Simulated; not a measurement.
## The substitutional impurity Y_Hf in HfO2 (P2_1/c) at charge −1

Wanted: the geometry of Y_Hf at charge −1 in HfO2 (P2_1/c), and the states that it brings. We take a cell of 96 host atoms with 1 Hf taken out and 1 Y put in.

Program: an electronic-structure code. Level of theory: plane-wave PAW DFT, r2SCAN; relaxation and single points of a defect supercell at fixed charge in a uniform background. Results are calculated unless marked as measured.

## Step 1: Set-up

The cell holds 96 atoms: 31 Hf, 64 O and 1 Y. Its edges and angles: a = 10.229 Å, b = 10.363 Å, c = 10.593 Å, α = 90.0°, β = 99.5°, γ = 90.0°. It derives from HfO2 (space group P2_1/c). Nearest the centre at fractional (0.638, 0.521, 0.604): Y88 at 0.00 Å, O93 at 2.04 Å, O22 at 2.05 Å, O68 at 2.14 Å, O84 at 2.14 Å, O91 at 2.16 Å, O53 at 2.24 Å, O90 at 2.25 Å. The cell carries charge −1.

Known beforehand: the electronic dielectric constant, principal values (4.68, 5.06, 5.10), and the static one, principal values (15.30, 19.46, 21.76), computed on the host (DFPT, PBEsol, on the r2SCAN cell), and a cell off the functional's own equilibrium shifts the ionic part.

The cell's shortest repeat is 10.2 Å.

## Step 2: Geometry, r2SCAN

Each atom starts 0.05 Å or so off its site in a random direction. Forces are taken at one point at (¼, ¼, ¼). The cell holds 1 electron more than the neutral one, with a uniform background that keeps it neutral on the whole.

File qm1.relax/input.yaml:

```yaml
crystal:
  lattice:
    - [10.22945049, 0.0, 0.00878192]
    - [0.0, 10.36262867, 0.0]
    - [-1.7504376, 0.0, 10.44767514]
  atoms:
    - { symbol: Hf, position: [0.13808867, 0.22908642, 0.35413071] }
    - { symbol: Hf, position: [0.36191133, 0.47908642, 0.39586929] }
    - { symbol: Hf, position: [0.36191133, 0.27091358, 0.14586929] }
    - { symbol: Hf, position: [0.13808867, 0.02091358, 0.10413071] }
    - { symbol: O, position: [0.22399849, 0.37118579, 0.48921096] }
    - { symbol: O, position: [0.27600151, 0.12118579, 0.26078904] }
    - { symbol: O, position: [0.27600151, 0.12881421, 0.01078904] }
    - { symbol: O, position: [0.22399849, 0.37881421, 0.23921096] }
    - { symbol: O, position: [0.03497133, 0.16673768, 0.17213161] }
    - { symbol: O, position: [0.46502867, 0.41673768, 0.07786839] }
    - { symbol: O, position: [0.46502867, 0.33326232, 0.32786839] }
    - { symbol: O, position: [0.03497133, 0.08326232, 0.42213161] }
    - { symbol: Hf, position: [0.13808867, 0.22908642, 0.85413071] }
    - { symbol: Hf, position: [0.36191133, 0.47908642, 0.89586929] }
    - { symbol: Hf, position: [0.36191133, 0.27091358, 0.64586929] }
    - { symbol: Hf, position: [0.13808867, 0.02091358, 0.60413071] }
    - { symbol: O, position: [0.22399849, 0.37118579, 0.98921096] }
    - { symbol: O, position: [0.27600151, 0.12118579, 0.76078904] }
    - { symbol: O, position: [0.27600151, 0.12881421, 0.51078904] }
    - { symbol: O, position: [0.22399849, 0.37881421, 0.73921096] }
    - { symbol: O, position: [0.03497133, 0.16673768, 0.67213161] }
    - { symbol: O, position: [0.46502867, 0.41673768, 0.57786839] }
    - { symbol: O, position: [0.46502867, 0.33326232, 0.82786839] }
    - { symbol: O, position: [0.03497133, 0.08326232, 0.92213161] }
    - { symbol: Hf, position: [0.13808867, 0.72908642, 0.35413071] }
    - { symbol: Hf, position: [0.36191133, 0.97908642, 0.39586929] }
    - { symbol: Hf, position: [0.36191133, 0.77091358, 0.14586929] }
    - { symbol: Hf, position: [0.13808867, 0.52091358, 0.10413071] }
    - { symbol: O, position: [0.22399849, 0.87118579, 0.48921096] }
    - { symbol: O, position: [0.27600151, 0.62118579, 0.26078904] }
    - { symbol: O, position: [0.27600151, 0.62881421, 0.01078904] }
    - { symbol: O, position: [0.22399849, 0.87881421, 0.23921096] }
    - { symbol: O, position: [0.03497133, 0.66673768, 0.17213161] }
    - { symbol: O, position: [0.46502867, 0.91673768, 0.07786839] }
    - { symbol: O, position: [0.46502867, 0.83326232, 0.32786839] }
    - { symbol: O, position: [0.03497133, 0.58326232, 0.42213161] }
    - { symbol: Hf, position: [0.13808867, 0.72908642, 0.85413071] }
    - { symbol: Hf, position: [0.36191133, 0.97908642, 0.89586929] }
    - { symbol: Hf, position: [0.36191133, 0.77091358, 0.64586929] }
    - { symbol: Hf, position: [0.13808867, 0.52091358, 0.60413071] }
    - { symbol: O, position: [0.22399849, 0.87118579, 0.98921096] }
    - { symbol: O, position: [0.27600151, 0.62118579, 0.76078904] }
    - { symbol: O, position: [0.27600151, 0.62881421, 0.51078904] }
    - { symbol: O, position: [0.22399849, 0.87881421, 0.73921096] }
    - { symbol: O, position: [0.03497133, 0.66673768, 0.67213161] }
    - { symbol: O, position: [0.46502867, 0.91673768, 0.57786839] }
[... 2 lines left out ...]
    - { symbol: Hf, position: [0.63808867, 0.22908642, 0.35413071] }
    - { symbol: Hf, position: [0.86191133, 0.47908642, 0.39586929] }
    - { symbol: Hf, position: [0.86191133, 0.27091358, 0.14586929] }
    - { symbol: Hf, position: [0.63808867, 0.02091358, 0.10413071] }
[... 8 lines left out ...]
    - { symbol: Hf, position: [0.63808867, 0.22908642, 0.85413071] }
    - { symbol: Hf, position: [0.86191133, 0.47908642, 0.89586929] }
    - { symbol: Hf, position: [0.86191133, 0.27091358, 0.64586929] }
    - { symbol: Hf, position: [0.63808867, 0.02091358, 0.60413071] }
[... 8 lines left out ...]
    - { symbol: Hf, position: [0.63808867, 0.72908642, 0.35413071] }
    - { symbol: Hf, position: [0.86191133, 0.97908642, 0.39586929] }
    - { symbol: Hf, position: [0.86191133, 0.77091358, 0.14586929] }
    - { symbol: Hf, position: [0.63808867, 0.52091358, 0.10413071] }
[... 8 lines left out ...]
    - { symbol: Hf, position: [0.63808867, 0.72908642, 0.85413071] }
    - { symbol: Hf, position: [0.86191133, 0.97908642, 0.89586929] }
    - { symbol: Hf, position: [0.86191133, 0.77091358, 0.64586929] }
    - { symbol: "Y", position: [0.63808867, 0.52091358, 0.60413071] }
    - { symbol: O, position: [0.72399849, 0.87118579, 0.98921096] }
    - { symbol: O, position: [0.77600151, 0.62118579, 0.76078904] }
    - { symbol: O, position: [0.77600151, 0.62881421, 0.51078904] }
    - { symbol: O, position: [0.72399849, 0.87881421, 0.73921096] }
    - { symbol: O, position: [0.53497133, 0.66673768, 0.67213161] }
    - { symbol: O, position: [0.96502867, 0.91673768, 0.57786839] }
    - { symbol: O, position: [0.96502867, 0.83326232, 0.82786839] }
    - { symbol: O, position: [0.53497133, 0.58326232, 0.92213161] }
  host:
    repeats: [2, 2, 2]
    atoms:
      - { symbol: Hf, position: [0.27617734, 0.45817284, 0.70826142] }
      - { symbol: Hf, position: [0.72382266, 0.95817284, 0.79173858] }
      # ... 10 more atoms of the perfect host
total_charge: -1
basis:
  ecutwfc: 500
  xc_grid: 2
hamiltonian:
  xc: r2scan
  pseudopotentials: { kind: paw, paw: { folder: soft_1 } }
kpoints:
  mp_grid: { grid: [1, 1, 1], shift: [0.25, 0.25, 0.25] }
scf:
  occupations: { method: fixed }
  max_iter: 80
output:
  forces: true
  charged_corrections:
    epsilon: [[5.04, 0.0, 0.14], [0.0, 5.06, 0.0], [0.14, 0.0, 4.74]]
    static_epsilon: [[21.35, 0.0, 1.58], [0.0, 19.46, 0.0], [1.58, 0.0, 15.71]]
    defect_position: [0.638089, 0.520914, 0.604131]
relax:
  f_tol: 0.02
  max_steps: 80
  random_displacement: { amplitude: 0.05, seed: 9810 }
checkpoint:
  write: "../qm1.relax.run"
  compress: false
  write_wavefunctions: true
  write_every: 100000
```

Started as:

```
> dft run input.yaml --threads 32 --pin off --max-ram 56524MiB --backend cuda --events-out ev --progress --plain --runs-dir out --max-vram 78GiB
```

Numbers of over 12 decimals in the logs are rounded to 6 here.

The log of the run:

```text
[... repeated set-up lines and file paths are left out, and long positions are rounded to six places ...]
Engine: dft, aarch64-unknown-linux-gnu
Pseudopotentials: kind: paw
Pseudopotential: Hf, paw, valence charge 26, recommended cutoff 500 eV (meta_gga), soft_1/Hf.paw
Pseudopotential: O, paw, valence charge 6, recommended cutoff 500 eV (meta_gga), soft_1/O.paw
Pseudopotential: Y, paw, valence charge 11, recommended cutoff 500 eV (meta_gga), soft_1/Y.paw
Functional definition: r2SCAN
  parameter k0 = 0.174
  parameter k1 = 0.065
  parameter a1 = 4.9479
  exchange = r2scan_x(k0 = k0, k1 = k1, a1 = a1)
  correlation = r2scan_c
[...]
Crystal: 96 atoms, lattice volume = 1107.655 Å³
Basis set: ecut = 500 eV, 28081 PW (Γ), exchange–correlation on 150×160×160 points (8 copies of the dense FFT grid, shifted against one another)
Bands: 722, of which v1, the nominal top of the filled ones, is band 601 counted from 1 (600 counted from 0)
Symmetry: 1 space group operations
k-points: 1
Non-local potential: Hf, projectors of the file, l = 0: 3, l = 1: 2, l = 2: 2, l = 3: 3
Non-local potential: O, projectors of the file, l = 0: 2, l = 1: 2, l = 2: 1
Non-local potential: Y, projectors of the file, l = 0: 3, l = 1: 2, l = 2: 2, l = 3: 1
PAW form: soft (Blöchl's): semilocal exchange-correlation on the pseudo side does not see the compensation charge
PAW frozen core: Hf, regenerated for the run's functional (the file was generated under x = pbe(κ = 0.804, μ = 0.219515), c = pbe(β = 0.066725))
PAW frozen core: O, regenerated for the run's functional (the file was generated under x = pbe(κ = 0.804, μ = 0.219515), c = pbe(β = 0.066725))
PAW frozen core: Y, regenerated for the run's functional (the file was generated under x = pbe(κ = 0.804, μ = 0.219515), c = pbe(β = 0.066725))
PAW one-centre angular grid: Hf, 974 points (default); XC on 224 Gauss nodes
PAW one-centre angular grid: O, 302 points (default); XC on 160 Gauss nodes
PAW one-centre angular grid: Y, 590 points (default); XC on 160 Gauss nodes
Initial density: superposition of atomic densities (chi_scale 0.1, normalization cell, long waves kept (reshape's long-wave potential 0.16 eV rms))
Initial wavefunctions: pseudopotential atomic-orbital guess
[...]
Functional: x = r2scan, c = r2scan; τ floored in thin density (d = 2e-4 eV/Å³)
SCF iter   1: F=—  HF=-528183.902492 eV  |F-HF|=—  |Δ(HF+E_count)|=         —  Δρ=8.59e-2  dr2=6.31e1  dr2_τ=5.43e0  ethr=3.10e-3  ⟨swp⟩=4.0  Hψ=1943  notcnv=0  defer=116
preconditioner: auto → Resta (q_TF=auto, 2.766 Å⁻¹)  ε∞=4.5  [insulator: Δε(μ)=4.023 eV  Ē_g=19.983 eV  n_scr=410 (ndim 8)  ℏωp=37.6 eV  f_vac=0.006  ε∞_Penn≈4.5]
SCF iter   2: F=—  HF=-528178.111391 eV  |F-HF|=—  |Δ(HF+E_count)|=    5.79e0  Δρ=4.37e-2  dr2=1.82e1  dr2_τ=1.24e0  ethr=3.10e-3  ⟨swp⟩=2.0  Hψ=1408  notcnv=0  defer=116
[...]
SCF iter  10: F=-528176.839248 eV  HF=-528176.839255 eV  |F-HF|=6.80e-6  |Δ(HF+E_count)|=   1.35e-5  Δρ=3.07e-5  dr2=9.51e-6  dr2_τ=1.17e-6  ethr=8.32e-10  ⟨swp⟩=5.0  Hψ=2938  notcnv=0
SCF 1 converged in 10 iterations: F = -528176.839248 eV  dr2 = 9.51e-6
  greatest PAW one-centre occupation: 0.999 electrons in one spin orbital (limit 2), on the Hf atom at site 3 (counted from 0), in its partial waves of l = 3
relax step   1: F+E_penalty+E_count = -528176.83924825 eV  Δ(F+E_penalty+E_count) = +0.000e0 eV  max|allowed force component| = 3.549e0 eV/Å  Δτ_max = 0.0000 Å  (10 SCF iters, dr2 threshold 1.00e-5 eV, accepted)
[... the SCF cycles and remarks between the steps are left out from here to the last step ...]
relax step   2: F+E_penalty+E_count = -528179.05551758 eV  Δ(F+E_penalty+E_count) = -2.216e0 eV  max|allowed force component| = 9.843e-1 eV/Å  Δτ_max = 0.1977 Å  (7 SCF iters, dr2 threshold 1.00e-4 eV, accepted)
relax step   3: F+E_penalty+E_count = -528179.63685695 eV  Δ(F+E_penalty+E_count) = -5.813e-1 eV  max|allowed force component| = 2.113e-1 eV/Å  Δτ_max = 0.1126 Å  (6 SCF iters, dr2 threshold 6.06e-5 eV, accepted)
relax step   4: F+E_penalty+E_count = -528179.65618386 eV  Δ(F+E_penalty+E_count) = -1.933e-2 eV  max|allowed force component| = 1.020e-1 eV/Å  Δτ_max = 0.0312 Å  (7 SCF iters, dr2 threshold 2.79e-6 eV, accepted)
relax step   5: F+E_penalty+E_count = -528179.65793499 eV  Δ(F+E_penalty+E_count) = -1.751e-3 eV  max|allowed force component| = 1.135e-2 eV/Å  Δτ_max = 0.0111 Å  (6 SCF iters, dr2 threshold 6.50e-7 eV, accepted)
[...]
SCF 6 converged in 2 iterations: F = -528179.657935 eV  dr2 = 9.68e-8
relax step   6: F+E_penalty+E_count = -528179.65793505 eV  Δ(F+E_penalty+E_count) = -5.960e-8 eV  max|allowed force component| = 1.132e-2 eV/Å  Δτ_max = 0.0000 Å  (2 SCF iters, accepted)
[...]
SCF 7 converged in 2 iterations: F = -528179.657935 eV  dr2 = 4.67e-8
[...]
SCF converged after 2 iterations
[...]
- { symbol: Hf, position: [0.361592, 0.771229, 0.647107] }
    - { symbol: Hf, position: [0.138163, 0.520004, 0.603596] }
    - { symbol: O, position: [0.223360, 0.870921, 0.990192] }
    - { symbol: O, position: [0.275713, 0.620457, 0.760773] }
    - { symbol: O, position: [0.275017, 0.629569, 0.510153] }
    - { symbol: O, position: [0.222385, 0.878888, 0.739997] }
    - { symbol: O, position: [0.035457, 0.667049, 0.671770] }
    - { symbol: O, position: [0.461662, 0.920702, 0.579623] }
    - { symbol: O, position: [0.462457, 0.833276, 0.832513] }
    - { symbol: O, position: [0.036141, 0.582805, 0.922439] }
    - { symbol: Hf, position: [0.638404, 0.227895, 0.354233] }
    - { symbol: Hf, position: [0.861173, 0.479459, 0.396046] }
    - { symbol: Hf, position: [0.860907, 0.271429, 0.146153] }
    - { symbol: Hf, position: [0.637672, 0.020818, 0.103937] }
    - { symbol: O, position: [0.730215, 0.363823, 0.486575] }
    - { symbol: O, position: [0.775653, 0.120687, 0.260937] }
    - { symbol: O, position: [0.775936, 0.129065, 0.010817] }
    - { symbol: O, position: [0.722876, 0.378919, 0.238827] }
    - { symbol: O, position: [0.535335, 0.167929, 0.170626] }
    - { symbol: O, position: [0.965195, 0.416651, 0.078391] }
    - { symbol: O, position: [0.963770, 0.332553, 0.327243] }
    - { symbol: O, position: [0.534676, 0.082509, 0.421666] }
    - { symbol: Hf, position: [0.639115, 0.229044, 0.854475] }
    - { symbol: Hf, position: [0.862237, 0.478623, 0.896233] }
    - { symbol: Hf, position: [0.863220, 0.269406, 0.646611] }
    - { symbol: Hf, position: [0.637640, 0.020221, 0.604940] }
    - { symbol: O, position: [0.723556, 0.371247, 0.991301] }
    - { symbol: O, position: [0.776660, 0.118680, 0.761159] }
    - { symbol: O, position: [0.776137, 0.125412, 0.511968] }
    - { symbol: O, position: [0.731666, 0.370702, 0.747304] }
    - { symbol: O, position: [0.535803, 0.168363, 0.671769] }
    - { symbol: O, position: [0.964243, 0.418288, 0.579659] }
    - { symbol: O, position: [0.969761, 0.334236, 0.828688] }
    - { symbol: O, position: [0.535055, 0.081801, 0.921763] }
    - { symbol: Hf, position: [0.637405, 0.727643, 0.353849] }
    - { symbol: Hf, position: [0.860216, 0.977819, 0.396731] }
    - { symbol: Hf, position: [0.860665, 0.770429, 0.145887] }
    - { symbol: Hf, position: [0.638003, 0.521171, 0.103986] }
    - { symbol: O, position: [0.721060, 0.871398, 0.489938] }
    - { symbol: O, position: [0.774988, 0.620256, 0.258572] }
    - { symbol: O, position: [0.775678, 0.628553, 0.011553] }
    - { symbol: O, position: [0.723439, 0.879059, 0.239485] }
    - { symbol: O, position: [0.535805, 0.670722, 0.167569] }
    - { symbol: O, position: [0.964573, 0.916666, 0.078590] }
    - { symbol: O, position: [0.963806, 0.832162, 0.328248] }
    - { symbol: O, position: [0.529554, 0.583716, 0.411313] }
    - { symbol: Hf, position: [0.636946, 0.729498, 0.853598] }
    - { symbol: Hf, position: [0.862013, 0.978053, 0.895883] }
    - { symbol: Hf, position: [0.860492, 0.768746, 0.645643] }
    - { symbol: Y, position: [0.637910, 0.517118, 0.605410] }
    - { symbol: O, position: [0.723672, 0.871524, 0.989875] }
    - { symbol: O, position: [0.781645, 0.624809, 0.766561] }
    - { symbol: O, position: [0.781704, 0.633303, 0.504359] }
    - { symbol: O, position: [0.723876, 0.878917, 0.740063] }
    - { symbol: O, position: [0.533451, 0.677678, 0.674687] }
    - { symbol: O, position: [0.964034, 0.915736, 0.577928] }
    - { symbol: O, position: [0.966188, 0.834024, 0.828110] }
    - { symbol: O, position: [0.535900, 0.580528, 0.920017] }
```

Run time: 8.8 s. Hardware: 1 × NVIDIA GB200 with 32 threads of Arm Neoverse V2, shared host; peak memory 2.6 GiB.

The steps of the relaxation:

```
step  energy less that of the first step (eV)  largest force component (eV/Å)
   1                                   0.0000                          3.5493
   2                                  -2.2163                          0.9843
   3                                  -2.7976                          0.2113
   4                                  -2.8169                          0.1020
   5                                  -2.8187                          0.0114
   6                                  -2.8187                          0.0113
```

The atoms that moved most (Å, from the sites as typed, ahead of the random displacement, the mean shift of all atoms taken out):

```
atom      dx      dy      dz  length
 O22  -0.133  -0.018  -0.037   0.139
 O68   0.069  -0.082   0.084   0.136
 O93  -0.015   0.116   0.026   0.119
 O84  -0.032   0.007  -0.114   0.118
 O91   0.074   0.049  -0.068   0.112
 O53   0.073  -0.074  -0.028   0.108
 O90   0.052   0.040   0.060   0.089
  O5  -0.080  -0.013  -0.017   0.083
```

The largest force component ends at 0.0113 eV/Å, within the tolerance of 0.02 eV/Å. The energy fell by 2.82 eV, counted from the randomly displaced start.

Neighbours of Y88 at the end:

```
atom  distance (Å)
 O22         2.164
 O93         2.169
 O68         2.238
 O84         2.277
 O91         2.297
 O53         2.322
 O90         2.344
 Hf2         3.332
```

[end of part 1 of 2]

[Logs are printed without paths, hosts, clocks, repeated set-up lines and the standing remarks that a program may print on its own settings, such as how far it seeks lower states.]

[Hosts, paths, dates, database ids (printed as entryN), source tags and the programs' standing remarks are cut or masked in the printed files.]

[A defect's name tells the site on which it was built; relaxed atoms can leave that site.]

[For some hosts the program warned that the k-mesh of the response run may be too coarse for force constants and the static dielectric constant; such warnings are not shown here.]
